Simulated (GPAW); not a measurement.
# Near-edge structure at the Br K edge of Br on a Cl site in AgCl, part 3 of 3

What would an atomic-resolution core-loss or X-ray measurement see at and around this defect? System: Br on a Cl site in AgCl.

GPAW 26.7.0; X-ray absorption from dipole matrix elements to empty bands, plane-wave PAW PBE.

So far. Step 7 (Spectrum with XCH, Cl atom 16): Main maxima below 24 eV (height): 2.5 eV (1.60), 7.7 eV (2.16) and 18.1 eV (1.52).  Step 7 (Spectrum with XCH, Cl atom 16): The total-energy difference is 2835.31 eV. One term is added: -17.92 eV, since the hole is spin-paired here and a spin-polarised one costs that much less in the free atom (computed apart). The photon energy is then 2817.39 eV. The functional leaves an error of a few eV in such absolute values.

## Step 8: Spectrum with XCH, Cl atom 10

The holes are 7.1 Å apart. The excited electron is kept in the cell, where it fills the lowest empty states and screens the hole. After the field has converged, empty bands are computed with the density fixed and the dipole matrix elements are summed.

The absorber has 4 Ag at 2.67 to 2.76 Å, 1 Ag at 2.92 Å and 2 Ag at 3.19 to 3.26 Å (7-fold; 3.9 Å from the defect atom).

File xas.py:

```python
import numpy as np
from ase import Atoms
from ase.parallel import parprint, paropen
from gpaw import GPAW, PW, FermiDirac, Mixer, MixerDif, setup_paths
from gpaw.test import gen
setup_paths.insert(0, '.')
gen('Cl', name='fch1s', xcname='PBE', corehole=(1, 0, 1), write_xml=True)
from gpaw.mpi import world
world.barrier()

atoms = Atoms('Ag8BrCl7',
    cell=[[1.8709097, -5.55659524, 3.92403735],
     [1.8709097, 5.55659524, 3.92403735],
     [-7.48363881, 0, 0]],
    scaled_positions=[[0.2324702, 0.024736, 0.8081281],
     [0.7269686, 0.5162412, 0.0665359],
     [0.230744, 0.0279807, 0.3204754],
     [0.7232573, 0.5197363, 0.5543382],
     [0.278937, 0.4730472, 0.9380924],
     [0.771351, 0.9754059, 0.1862439],
     [0.270229, 0.4803794, 0.4379912],
     [0.7736313, 0.978505, 0.6883638],
     [0.0129065, 0.7381559, 0.936078],
     [0.5114945, 0.2415554, 0.1891145],
     [0.0130714, 0.7386446, 0.4376668],
     [0.5089404, 0.2390678, 0.6871062],
     [0.4896435, 0.759945, 0.8111178],
     [0.9906256, 0.2603435, 0.0641332],
     [0.4938069, 0.7611234, 0.314701],
     [0.9890851, 0.2561296, 0.5604406]],
    pbc=True)
atoms.calc = calc = GPAW(legacy_gpaw=True, mode=PW(400, force_complex_dtype=True), xc='PBE', setups={9: 'fch1s'},
    kpts={'size': (2, 2, 2), 'gamma': True}, occupations=FermiDirac(0.04),
    charge=-1, mixer=Mixer(0.1, 5, 50), maxiter=150,
    convergence={'density': 0.0001, 'eigenstates': 1e-6}, txt='scf.txt')
energy = atoms.get_potential_energy() + calc.get_reference_energy()
ef = calc.get_fermi_level()
out = dict(energy=energy, fermi=ef, forces=atoms.get_forces().tolist())
parprint(f'all-electron energy {energy:.4f} eV, Fermi level {ef:.4f} eV')
ev = np.array([[calc.get_eigenvalues(k, s) for k in range(len(calc.get_ibz_k_points()))] for s in range(calc.get_number_of_spins())])
out['homo'], out['lumo'], out['counts'] = ev[ev < ef].max(), ev[ev > ef].min(), sorted(set((ev < ef).sum((0, 2)).tolist()))
out['filled'] = (ev[:, 0] < ef).sum(1).tolist()

from ase.units import Ha
from gpaw.xas import dipole_matrix_elements
nb = int(calc.get_number_of_electrons() / 2) + 153
top, nb = nb, nb + 8 + nb // 12
nscf = calc.fixed_density(kpts={'size': (3, 3, 3), 'gamma': True}, nbands=nb,
    convergence={'bands': top, 'eigenstates': 5e-3}, maxiter=60, txt='nscf.txt')
cell = atoms.cell.array
ops = [cell.T @ U.T @ np.linalg.inv(cell.T) for U in nscf.wfs.kd.symmetry.op_scc]
filled = [96]  # bands filled in the ground state, by spin
E = np.arange(-6, 28, 0.1)
fwhm = np.interp(E, [4, 25], [0.9, 3.5])
Y, X, zero, highest = 0, 0, 1e9, 1e9
for spin in range(nscf.get_number_of_spins()):
    wfs = nscf.wfs
    mine = wfs.bd.get_slice()  # this rank's bands
    A = dipole_matrix_elements(wfs.setups[9])
    eps = np.zeros((wfs.kd.nibzkpts, nb))
    d = np.zeros((3, A.shape[1], wfs.kd.nibzkpts, nb), complex)
    for kpt in wfs.kpt_u:
        if kpt.s == spin and 9 in kpt.P_ani:
            eps[kpt.k, mine] = kpt.eps_n * Ha
            d[:, :, kpt.k, mine] = (kpt.weight * wfs.nspins / 2) ** 0.5 * np.inner(A, kpt.P_ani[9])
    world.sum(eps)
    world.sum(d)
    T = np.einsum('amkn,bmkn->abkn', d, d.conj()).real
    T = sum(np.einsum('ai,ijkn,bj->abkn', R, T, R) for R in ops) / len(ops)
    empty = np.ones_like(eps, bool) & (np.arange(nb) >= filled[spin])
    zero, highest = min(zero, eps[empty].min()), min(highest, eps[:, top - 1].min())
    lines = [(eps, T, empty)] if spin == 0 else lines + [(eps, T, empty)]
for eps, T, empty in lines:
    f = np.einsum('aakn->akn', T).reshape(3, -1)
    x = eps.ravel() - zero
    w = np.interp(x, E, fwhm) / 2.35482
    g = np.exp(-0.5 * ((E[:, None] - x) / w) ** 2) / (w * (2 * np.pi) ** 0.5)
    Y = Y + (f * empty.ravel()) @ g.T
    X = X + (f * ~empty.ravel()) @ g.T
out.update(E=E.round(2).tolist(), xas=Y.tolist(), xes=X.tolist(), zero=zero, valid=highest - zero, nk=len(eps), nb=nb)
for i in range(0, len(E), 10):
    parprint(f'{E[i]:7.2f}', *(f'{v:10.3e}' for v in Y[:, i]))
import json
with paropen('out.json', 'w') as f:
    json.dump(out, f)
```

The run is started by

```sh
$ OMP_NUM_THREADS=1 mpirun -n 4 gpaw python xas.py
```

Numbers of over 12 decimals in the logs are rounded to 6 here.

Output:

```text
Input parameters:
  charge: -1
  convergence: {density: 0.0001,
                eigenstates: 1e-06}
  kpts: {gamma: True,
         size: (2, 2, 2)}
  maxiter: 150
  mixer: {backend: pulay,
          beta: 0.1,
          method: separate,
          nmaxold: 5,
          weight: 50}
  mode: {ecut: 400.0,
         force_complex_dtype: True,
         name: pw}
  occupations: {fixmagmom: False,
[...]
*p    :     0.182205
*d    :     0.000000
--------------------------------

Diagonalizing with gridspacing h=0.050

state   all-electron     PAW
-------------------------------
3s:      -1.307025    -1.307931
3p:      -0.817795    -0.818895
*d:                   -0.148805
*f:                   -0.015230
-------------------------------
all-electron energy -1312776.4433 eV, Fermi level 6.7896 eV
[...]
26.00  1.758e-06  1.502e-06  2.109e-06
  27.00  2.068e-06  1.535e-06  2.353e-06
[key lines of the parts left out:]
Converged after 15 iterations.
Dipole moment: (-0.067064, -0.950207, -1.087182) |e|*Ang
Free energy:    -52.776116
Fermi level: 6.78963
```

The job ended after 2.9 min (4 MPI ranks of Arm Neoverse V2, shared host; peak memory 0.56 GiB).

The Cl K spectrum, Cl atom 10, excited-electron core hole (neutral cell) (energy from the bottom of the conduction band, which holds the excited electron; intensity scaled to a mean of 1 over the first 20 eV):

```tsv
E (eV)	isotropic	ε ∥ x	ε ∥ y	ε ∥ z
-2.00	0.00	0.00	0.00	0.00
-1.25	0.00	0.00	0.00	0.00
-0.50	0.00	0.00	0.00	0.00
0.25	0.01	0.01	0.01	0.01
1.00	0.18	0.23	0.20	0.10
1.75	0.59	1.04	0.52	0.23
2.50	1.57	2.74	0.75	1.21
3.25	0.95	0.68	0.71	1.46
4.00	0.77	0.36	0.53	1.41
4.75	0.84	0.71	0.60	1.21
5.50	1.10	0.80	1.25	1.25
6.25	1.62	1.56	1.65	1.66
7.00	1.85	2.07	1.60	1.89
7.75	2.10	2.30	1.74	2.25
8.50	1.66	1.87	1.31	1.81
9.25	0.85	0.93	0.73	0.89
10.00	0.38	0.39	0.43	0.33
10.75	0.35	0.35	0.39	0.30
11.50	0.45	0.49	0.47	0.39
12.25	0.57	0.60	0.60	0.50
13.00	0.66	0.66	0.71	0.62
13.75	0.70	0.67	0.74	0.70
14.50	0.73	0.67	0.76	0.78
15.25	0.83	0.75	0.83	0.92
16.00	1.02	0.94	1.06	1.07
16.75	1.27	1.19	1.46	1.16
17.50	1.47	1.41	1.81	1.18
18.25	1.52	1.50	1.91	1.16
19.00	1.45	1.43	1.77	1.15
19.75	1.36	1.29	1.59	1.20
20.50	1.30	1.18	1.47	1.25
21.25	1.26	1.14	1.39	1.25
22.00	1.21	1.14	1.30	1.20
22.75	1.17	1.15	1.20	1.15
23.50	1.13	1.15	1.11	1.14
24.25	1.13	1.14	1.05	1.19
25.00	1.16	1.14	1.04	1.30
25.75	1.23	1.20	1.05	1.43
26.50	1.32	1.33	1.07	1.57
27.25	1.42	1.51	1.08	1.68
```

Main maxima below 24 eV (height): 2.5 eV (1.57), 7.7 eV (2.10) and 18.1 eV (1.52). 

The total-energy difference is 2835.38 eV. With the free-atom term of -17.92 eV for this edge, the photon energy is 2817.46 eV.

## Step 9: The sites side by side

```tsv
atom	surroundings	onset shift (eV)	energy of the highest intensity below 24 eV
16	4 Ag at 2.72 to 2.77 Å, 1 Ag at 2.94 Å and 2 Ag at 3.18 to 3.21 Å (7-fold; 3.7 Å from the defect atom)	+0.00	7.7
10	4 Ag at 2.67 to 2.76 Å, 1 Ag at 2.92 Å and 2 Ag at 3.19 to 3.26 Å (7-fold; 3.9 Å from the defect atom)	+0.07	7.7
```

On one energy scale, from the first site's zero:

```tsv
E (eV)	atom 16	atom 10
-2.0	0.00	0.00
-1.0	0.00	0.00
0.0	0.00	0.00
1.0	0.17	0.15
2.0	0.94	0.85
3.0	1.24	1.23
4.0	0.73	0.76
5.0	0.80	0.83
6.0	1.48	1.46
7.0	1.89	1.82
8.0	2.07	2.06
9.0	1.06	1.19
10.0	0.39	0.40
11.0	0.38	0.37
12.0	0.52	0.51
13.0	0.67	0.66
14.0	0.73	0.71
15.0	0.79	0.78
16.0	1.03	1.00
17.0	1.36	1.33
18.0	1.52	1.52
19.0	1.45	1.46
20.0	1.35	1.34
21.0	1.30	1.28
22.0	1.25	1.22
23.0	1.20	1.16
24.0	1.17	1.13
25.0	1.20	1.15
26.0	1.29	1.25
27.0	1.42	1.38
```

## Step 10: Outcome

```yaml
absorber_and_edge: Br K, atom 9 of the ground-state input (counted from 1)
surroundings: 4 Ag at 2.78 to 2.80 Å, 1 Ag at 2.95 Å and 2 Ag at 3.25 to 3.26 Å (7-fold; the defect atom itself)
highest_intensity_below_24_ev: 8.0 eV above the zero, height 1.91
```

What this shows: The Br K edge of atom 9, with 4 Ag at 2.78 to 2.80 Å, 1 Ag at 2.95 Å and 2 Ag at 3.25 to 3.26 Å (7-fold; the defect atom itself), has its highest intensity of the first 24 eV at 8.0 eV above the zero, 1.9 times the mean level of the first 20 eV (Gaussian full width 2.52 eV up to 4 eV, rising linearly to 3.5 eV at 25 eV). The Cl K spectra of the 2 sites differ in shape by up to 3 % r.m.s. after the best shift, and their zeros spread over 0.07 eV. At the Br K edge of atom 9 polarisation matters most near 2.6 eV, where the curves differ by 0.6 on this scale. The script folds with a Gaussian, whereas the core hole's own line is a Lorentzian, so the onset is too steep and the first peak too high. In so small a cell the defects form an ordered array, and no site is far from one. Lifetime broadening is put in by hand, and intensities beyond about 20 eV depend on it and on the partial waves.

[Banner, clock and machine lines of the logs are left out without a mark of their own.]

[Logs are printed without paths, hosts, clocks, repeated set-up lines and the standing remarks that a program may print on its own settings, such as how far it seeks lower states.]

[Hosts, paths, dates, database ids (printed as entryN), source tags and the programs' standing remarks are cut or masked in the printed files.]

[Lists of maxima count a maximum above −3 eV only where it reaches 4 % of the highest in the window and stands out from its surroundings by 2 % of it (1.5 % where it reaches 55 %); shoulders and weaker maxima are passed over, and of the rest the first, up to two pre-edge ones and the few strongest are named.]
